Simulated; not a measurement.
# MgF2 (Sellaite, P4_2/mnm): free strain along c against strain, fitted and tested on a withheld row

System: MgF2 (Sellaite, P4_2/mnm), 4 F and 2 Mg in the cell. From the study “MgF2 (Sellaite, P4_2/mnm): modes against biaxial strain in the (001) plane, that of a and b”.

Method: DFT PBEsol, scalar-relativistic, plane waves, PAW; PAW set soft_1. Settings shared by all rows: cutoff 420 eV. The PAW files were made for PBE; the program adapts parts of them to the functional of the run, but their partial waves stay those of PBE, an approximation that was not tested in this session. Only the zone centre was solved, so an instability at another wavevector cannot show here.

Stress is positive in compression; energies are extrapolated to zero smearing, and E0 is that at rest; the axis is the normal of the plane; the edges not held and the atoms are relaxed in each cell.

The table, with one value held back:

```
strain (%)  free strain along c (%)
        -4                    2.941
        -3                    2.136
        -2                    1.378
        -1                    0.667
         0                    0.000
         1                   -0.607
         2                   -1.171
         3                   -1.685
         4                        ?
```

Q: Choose a law, fit it, and give the withheld free strain along c (strain = 4 %).

**Law.** A free edge answers a strain in proportion at first, so a cubic holds the ratio and its change. In symbols, y = c0 + c1 x + c2 x² + c3 x³, both in %, with free strain along c in %.

**Fit.** Least squares on 8 rows gives c0 = 0.0039372, c1 = -0.63777, c2 = 0.024644 and c3 = 1.2374e-4.

```
strain (%)  computed      fit  computed − fit
        -4     2.941   2.9414         -0.0004
        -3     2.136   2.1357          0.0003
        -2     1.378   1.3771          0.0009
        -1     0.667   0.6662          0.0008
         0     0.000   0.0039         -0.0039
         1    -0.607  -0.6091          0.0021
         2    -1.171  -1.1720          0.0010
         3    -1.685  -1.6842         -0.0008
```

At zero strain the ratio is −c1 = 0.638, the biaxial relaxation ratio of this plane.

**Prediction.** At strain = 4 % the law predicts -2.1449 %. The computed value is -2.152 %, 0.0071 below the prediction (0.3 % of it). The row lies beyond the fitted rows, so this is an extrapolation. The miss is 4.2 times the rms residual of the fit, 0.0017.

Measured cost of this study's runs, whether or not they are used above (PBEsol, MgF2, 6 atoms, cutoff 420 eV), all on 4 threads of Arm Neoverse V2, shared host:

| run | k-mesh | runs | wall time |
| --- | --- | --- | --- |
| cell relaxation | 6×6×8 | 1 | 7 s |
| cell relaxation | 8×8×8 | 9 | 3.8 to 12 s each |
| DFPT phonons | 8×8×8 | 9 | 76 to 93 s each |

[Logs are printed without paths, hosts, clocks, repeated set-up lines and the standing remarks that a program may print on its own settings, such as how far it seeks lower states.]

[Hosts, paths, dates, database ids (printed as entryN), source tags and the programs' standing remarks are cut or masked in the printed files.]
